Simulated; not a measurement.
# Supercells of amorphous ZrO2 (384 atoms): plane waves and support functions

Wanted: cost and convergence against size for amorphous ZrO2 (384 atoms).

Program: an electronic-structure code. Level of theory: Kohn-Sham DFT, PBE, PAW (set soft_1), plane waves. Results are calculated unless marked as measured.

## Step 1: Set-up

The cell holds 384 atoms: 128 Zr and 256 O. Cell: a = 16.941 Å, b = 16.941 Å, c = 16.941 Å, α = 90.0°, β = 90.0°, γ = 90.0°. 384 atoms (128 Zr, 256 O) placed at random at 5.13 g/cm³, melted at 5000 K for 10 ps at fixed volume with the Morse and Coulomb pair potential with partial charges (Pedone, Malavasi, Menziani, Cormack and Segre, J. Phys. Chem. B 110, 11780 (2006)). Quenched from 1800 K to 300 K at 500 K/ps and fixed volume, held 10 ps at zero pressure.

Before any run, some limits are plain. The quench rate of 500 K/ps far exceeds what a furnace or splat quench reaches, so expect more defects and frozen-in strain than in a real sample. The starting topology of bonds comes from the classical model, and needn't be the one that DFT or experiment would give.

## Step 2: Plane waves, typed cell on a dense mesh

The typed cell on a k-mesh is the yardstick: it samples like Γ on the cell repeated as often as the mesh has points along each axis. Its own convergence isn't tested.

File input.yaml:

```yaml
crystal:
  lattice:
    - [16.94083, 0.0, 0.0]
    - [0.0, 16.94083, 0.0]
    - [0.0, 0.0, 16.94083]
  atoms:
    - { symbol: Zr, position: [0.63858, 0.87244, 0.79764] }
    - { symbol: Zr, position: [0.29215, 0.24329, 0.87284] }
    - { symbol: Zr, position: [0.39336, 0.02548, 0.24759] }
    - { symbol: Zr, position: [0.18412, 0.85154, 0.90648] }
    - { symbol: Zr, position: [0.97768, 0.75712, 0.01312] }
    - { symbol: Zr, position: [0.53058, 0.40238, 0.32608] }
    - { symbol: Zr, position: [0.44256, 0.33523, 0.70956] }
    - { symbol: Zr, position: [0.14336, 0.63961, 0.00924] }
    - { symbol: Zr, position: [0.3327, 0.44715, 0.29988] }
    - { symbol: Zr, position: [0.49895, 0.00199, 0.50209] }
    - { symbol: Zr, position: [0.99107, 0.04297, 0.54185] }
    - { symbol: Zr, position: [0.16578, 0.08675, 0.92263] }
    - { symbol: Zr, position: [0.74705, 0.18609, 0.1523] }
    - { symbol: Zr, position: [0.62621, 0.56606, 0.60696] }
    - { symbol: Zr, position: [0.89678, 0.62743, 0.84137] }
    - { symbol: Zr, position: [0.05614, 0.74326, 0.83296] }
    - { symbol: Zr, position: [0.45139, 0.55934, 0.73202] }
    - { symbol: Zr, position: [0.26376, 0.83846, 0.73148] }
    - { symbol: Zr, position: [0.04336, 0.5342, 0.58372] }
    - { symbol: Zr, position: [0.15976, 0.01524, 0.71294] }
    - { symbol: Zr, position: [0.03808, 0.36178, 0.34073] }
    - { symbol: Zr, position: [0.53185, 0.05623, 0.8627] }
    - { symbol: Zr, position: [0.27505, 0.67221, 0.82832] }
    - { symbol: Zr, position: [0.66458, 0.97181, 0.00638] }
    - { symbol: Zr, position: [0.88944, 0.29517, 0.71767] }
    - { symbol: Zr, position: [0.48468, 0.77699, 0.43695] }
    - { symbol: Zr, position: [0.51716, 0.24818, 0.90534] }
    - { symbol: Zr, position: [0.57628, 0.15923, 0.30162] }
    - { symbol: Zr, position: [0.21452, 0.29006, 0.39094] }
    - { symbol: Zr, position: [0.69031, 0.37812, 0.99293] }
    - { symbol: Zr, position: [0.6657, 0.76533, 0.28775] }
    - { symbol: Zr, position: [0.87254, 0.6885, 0.63492] }
    [... 346 atom lines left out ...]
    - { symbol: O, position: [0.67081, 0.58231, 0.48804] }
    - { symbol: O, position: [0.48976, 0.95198, 0.61896] }
    - { symbol: O, position: [0.93419, 0.39511, 0.40336] }
    - { symbol: O, position: [0.74968, 0.44571, 0.07401] }
    - { symbol: O, position: [0.04312, 0.17022, 0.16844] }
    - { symbol: O, position: [0.5565, 0.90662, 0.03892] }
kpoints:
  mp_grid: { grid: [2, 2, 2] }
hamiltonian:
  xc: pbe
  pseudopotentials: { kind: paw, paw: { folder: soft_1 } }
scf:
  occupations: { method: fixed }
output:
  forces: true
  stress: true
  populations: true
  dos:
    method: { smearing: { sigma: 0.15 } }
    de: 0.1
    projected: { site_lists: { O: [O], Zr: [Zr] } }
  eigenvalues: true
```

The run is started by

```bash
$ dft run input.yaml --threads 32 --pin off --max-ram 92160MiB --backend cuda --events-out ev --progress --plain --runs-dir out --max-vram 78GiB
```

Numbers of over 12 decimals in the logs are rounded to 6 here.

The program printed:

```text
Engine: dft, aarch64-unknown-linux-gnu
Pseudopotentials: kind: paw
Pseudopotential: Zr, paw, valence charge 12, recommended cutoff 420 eV (normal), soft_1/Zr.paw
Pseudopotential: O, paw, valence charge 6, recommended cutoff 420 eV (normal), soft_1/O.paw
Functional definition: PBE
  parameter kappa = 0.804
  parameter beta = 0.066725
  exchange = pbe_x(kappa = kappa, mu = beta*pi^2/3)
  correlation = pbe_c(beta = beta)
GPU FFT provider: cuFFT
GPU libraries: cuBLAS 13.8.1, cuFFT 12.4.0, cuSOLVER 12.3.2
GPU matrix products: emulated (plane waves: as basis.precision tells), large ones in fixed point in workspaces of 1.00 GiB
Crystal: 384 atoms, lattice volume = 4861.878 Å³
Basis set: ecut = 420 eV, 95049 PW (Γ), exchange–correlation on 240×240×240 points (8 copies of the dense FFT grid, shifted against one another)
Bands: 1920, of which v1, the nominal top of the filled ones, is band 1536 counted from 1 (1535 counted from 0)
Symmetry: 1 space group operations
Space group: P1 (ITA 1), of the structure as read, at distance tolerance 1.7e-4 Å
k-points: 8
Non-local potential: Zr, projectors of the file, l = 0: 3, l = 1: 2, l = 2: 2, l = 3: 1
Non-local potential: O, projectors of the file, l = 0: 2, l = 1: 2, l = 2: 1
PAW form: soft (Blöchl's): semilocal exchange-correlation on the pseudo side does not see the compensation charge
PAW one-centre angular grid: Zr, 590 points (default); XC on 64 Gauss nodes
PAW one-centre angular grid: O, 110 points (default); XC on 64 Gauss nodes
Initial density: superposition of atomic densities (chi_scale 0.1, normalization cell, long waves kept (reshape's long-wave potential 0.14 eV rms))
Initial wavefunctions: pseudopotential atomic-orbital guess
GPU buffer pool allocated for 1728000 grid points (all kernels)
GPU transforms: local potential and band sums: pruned to the plane-wave sphere, on 120×120×120
Functional: x = pbe(κ = 0.804, μ = 0.219515), c = pbe(β = 0.066725)
SCF iter   1: F=—  HF=-681421.410053 eV  |F-HF|=—  |Δ(HF+E_count)|=         —  Δρ=5.51e-2  dr2=1.64e2  ethr=3.10e-3  ⟨swp⟩=4.0  Hψ=49300  notcnv=0  defer=3056
preconditioner: auto → Resta (q_TF=auto, 2.527 Å⁻¹)  ε∞=4.0  [insulator: Δε(μ)=2.200 eV  Ē_g=16.351 eV  n_scr=1356 (ndim 8)  ℏωp=28.3 eV  f_vac=0.003  ε∞_Penn≈4.0]
SCF iter   2: F=—  HF=-681401.810298 eV  |F-HF|=—  |Δ(HF+E_count)|=    1.96e1  Δρ=3.20e-2  dr2=4.47e1  ethr=3.10e-3  ⟨swp⟩=2.0  Hψ=23842  notcnv=0  defer=3038
SCF iter   3: F=—  HF=-681400.365081 eV  |F-HF|=—  |Δ(HF+E_count)|=    1.45e0  Δρ=1.68e-2  dr2=1.61e1  ethr=1.45e-3  ⟨swp⟩=3.0  Hψ=18686  notcnv=0  defer=3046
SCF iter   4: F=—  HF=-681398.265453 eV  |F-HF|=—  |Δ(HF+E_count)|=    2.10e0  Δρ=3.87e-3  dr2=6.37e-1  ethr=5.23e-4  ⟨swp⟩=2.0  Hψ=24414  notcnv=0  defer=3044
SCF iter   5: F=—  HF=-681398.742449 eV  |F-HF|=—  |Δ(HF+E_count)|=   4.77e-1  Δρ=2.51e-3  dr2=2.76e-1  ethr=2.07e-5  ⟨swp⟩=3.0  Hψ=20581  notcnv=0  defer=3056
SCF iter   6: F=—  HF=-681398.747593 eV  |F-HF|=—  |Δ(HF+E_count)|=   5.14e-3  Δρ=8.24e-4  dr2=3.26e-2  ethr=8.98e-6  ⟨swp⟩=2.0  Hψ=20565  notcnv=0  defer=3056
SCF iter   7: F=—  HF=-681398.753879 eV  |F-HF|=—  |Δ(HF+E_count)|=   6.29e-3  Δρ=2.71e-4  dr2=4.12e-3  ethr=1.06e-6  ⟨swp⟩=2.0  Hψ=19396  notcnv=0  defer=3056
SCF iter   8: F=—  HF=-681398.760844 eV  |F-HF|=—  |Δ(HF+E_count)|=   6.96e-3  Δρ=2.40e-4  dr2=2.48e-3  ethr=1.34e-7  ⟨swp⟩=3.0  Hψ=20557  notcnv=0  defer=3042
SCF iter   9: F=—  HF=-681398.759132 eV  |F-HF|=—  |Δ(HF+E_count)|=   1.71e-3  Δρ=4.41e-5  dr2=1.04e-4  ethr=8.08e-8  ⟨swp⟩=3.0  Hψ=20557  notcnv=0  defer=3005
SCF iter  10: F=—  HF=-681398.764240 eV  |F-HF|=—  |Δ(HF+E_count)|=   5.11e-3  Δρ=3.58e-5  dr2=6.03e-5  ethr=3.39e-9  ⟨swp⟩=3.0  Hψ=23590  notcnv=0  defer=3024
SCF iter  11: F=—  HF=-681398.764274 eV  |F-HF|=—  |Δ(HF+E_count)|=   3.47e-5  Δρ=1.49e-5  dr2=1.06e-5  ethr=1.96e-9  ⟨swp⟩=3.0  Hψ=30797  notcnv=0  defer=3024
SCF iter  12: F=—  HF=-681398.764279 eV  |F-HF|=—  |Δ(HF+E_count)|=   4.17e-6  Δρ=5.09e-6  dr2=1.16e-6  ethr=3.46e-10  ⟨swp⟩=3.0  Hψ=20557  notcnv=0  defer=3024
SCF iter  13: F=—  HF=-681398.764279 eV  |F-HF|=—  |Δ(HF+E_count)|=   8.85e-7  Δρ=2.99e-6  dr2=4.21e-7  ethr=3.76e-11  ⟨swp⟩=3.0  Hψ=20573  notcnv=0  defer=3024
SCF iter  14: F=-681398.764280 eV  HF=-681398.764280 eV  |F-HF|=3.67e-8  |Δ(HF+E_count)|=   1.44e-7  Δρ=7.73e-7  dr2=3.56e-8  ethr=3.26e-12  ⟨swp⟩=13.0  Hψ=84400  notcnv=0
SCF 1 converged in 14 iterations: F = -681398.764280 eV  dr2 = 3.56e-8
  greatest PAW one-centre occupation: 0.998 electrons in one spin orbital (limit 2), on the Zr atom at site 108 (counted from 0), in its partial waves of l = 0
SCF converged after 14 iterations
Free energy (F): -681398.764280 eV
Harris-Foulkes:  -681398.764280 eV  (|F-HF|=3.67e-8)
Internal energy: -681398.764280 eV  (E = F + TS)
E sigma→0 (E₀):  -681398.764280 eV
Fermi energy:    10.074964 eV
--- Per-component energies (eV) ---
  E_band       = -15291.430536
  E_kinetic    = 83642.274079
  E_local      = -176455.762889  (includes V_loc(G=0)·N_el)
  E_nonlocal   = 22575.209024
  E_hartree    = 62481.599665
  E_xc         = -38300.995889
  E_vxc        = -46998.492229  (∫ρ·V_xc dr)
  E_paw        = -420911.558883  (= ΣΔE_a)
  E_vpaw       = -23018.043725  (= ΣTr[D̂ρ^β])
  E_aug_tail   = 0.194364  (compensation charges beyond the density's cutoff)
  E_ewald      = -214429.723751
  E_smearing   = -0.000000  (= −TS)
  E_closure    = -0.000000  (closes the sum)
  Σ components = -681398.764280   (vs F -681398.764280, Δ=0.00e0)
--- Forces (eV/Å), atoms counted from 1 ---
[... 384 lines of forces left out ...]
  max |Σ_I F_I| component: 5.71e-5 eV/Å
--- Stress (GPa, compression-positive) ---
       -1.740793       0.964705      -0.154002
        0.964705       0.502244      -0.822939
       -0.154002      -0.822939       0.528248
  P = ⅓ Tr σ = -0.2368 GPa (-2.368 kbar)
--- Band table (eV; the first three rows and the last of 8) ---
--- Löwdin populations: 384 sites ---
  site symbol       q [e]
[... 384 lines, one an atom, left out ...]
  spilling = 0.004188 (of n_electrons = 3072.000000)
```

Elapsed: 50 s, on 1 × NVIDIA GB200 with 32 threads of Arm Neoverse V2, shared host; peak memory 13 GiB.

The column dr2 measures how far the density is from self-consistency, as an energy; F and HF (Harris–Foulkes) agree once it is small.

That memory is the host's. Forces of this run were stored rounded, and per-atom blocks of the log weren't kept.

The program notes that it cut back its plan to fit the GPU's memory and it cut back its work space to fit the memory limit.

Read from the output:

```yaml
free_energy: -681398.7643 eV
free_energy_per_atom: -1774.4759 eV/atom
scf_cycles: 14
pressure: -0.2368 GPa
r_m_s_force_component: 0.6103 eV/Å
longest_force: 3.433 eV/Å
fermi_energy: 10.07 eV
spacing_of_highest_filled_and_lowest_empty_level: 2.317 eV
spilling_of_the_projection: 0.004188
```

The r.m.s. force component of 0.61 eV/Å sets the scale for the differences below.

## Step 3: Plane waves, 384 atoms

The typed cell is solved at Γ alone, the coarsest sampling of the series.

input.yaml, the sections that differ from step 2:

```yaml
kpoints:
  mp_grid: { grid: [1, 1, 1] }
output:
  forces: true
  eigenvalues: true
# crystal, hamiltonian, scf: as in step 2
```

It took 4.7 s on 1 × NVIDIA GB200 with 32 threads; peak memory 1.6 GiB.

That memory is the host's; the program planned up to 20.8 GiB on the GPU.

It converged in 14 SCF cycles; the log is left out.

The energy lies 0.015 meV/atom above the dense-mesh reference.

## Step 4: Support functions, 384 atoms

The typed cell is solved at Γ alone, now in support functions.

This step: Kohn-Sham DFT, PBE, PAW (set soft_1), localised support functions (medium).

Changes to input.yaml since step 3:

```diff
@@ -14,2 +14,5 @@
   occupations: { method: fixed }
+  eigensolver: { kind: { support_functions: { accuracy: medium } } }
+  mixing: { beta: 0.4 }
+  max_iter: 150
 output:
```

The job ended after 11 s (1 × NVIDIA GB200 with 32 threads; peak memory 1.5 GiB; 28 s of CPU time).

That memory is the host's; the program planned up to 10.4 GiB on the GPU.

The program notes that the band table was not solved further than the SCF left it and it switched symmetry off.

It converged in 15 SCF cycles; the log is left out.

The energy lies 3.00 meV/atom below the dense-mesh reference, and 3.0 meV/atom below plane waves of the same size, an offset between the two bases that leaves the sampling error alike.

## Step 5: Support functions, 3072 atoms

The repeated cell is solved at Γ in support functions.

input.yaml, the sections that differ from step 4:

```yaml
crystal:
  lattice:
    - [16.94083, 0.0, 0.0]
    - [0.0, 16.94083, 0.0]
    - [0.0, 0.0, 16.94083]
  atoms:
    [... the 384 atom lines of step 2 ...]
  supercell: [2, 2, 2]
scf:
  occupations: { method: fixed }
  eigensolver: { kind: { support_functions: { accuracy: medium } } }
  mixing: { beta: 0.2 }
  max_iter: 150
output:
  forces: true
# kpoints, hamiltonian: as in step 4
```

The job ended after 4.1 min (1 × NVIDIA GB200 with 32 threads; peak memory 7.8 GiB).

That memory is the host's; the program planned up to 63.8 GiB on the GPU.

The program repeats the typed cell 2×2×2 times, 3072 atoms in all; totals in the log are those of the whole repeated cell, and force differences are taken after averaging over the copies of each atom.

It converged in 22 SCF cycles; the log is left out.

The energy lies 3.03 meV/atom below the dense-mesh reference.

(Continued in part 2 of 2.)

[Logs are printed without paths, hosts, clocks, repeated set-up lines and the standing remarks that a program may print on its own settings, such as how far it seeks lower states.]

[Hosts, paths, dates, database ids (printed as entryN), source tags and the programs' standing remarks are cut or masked in the printed files.]
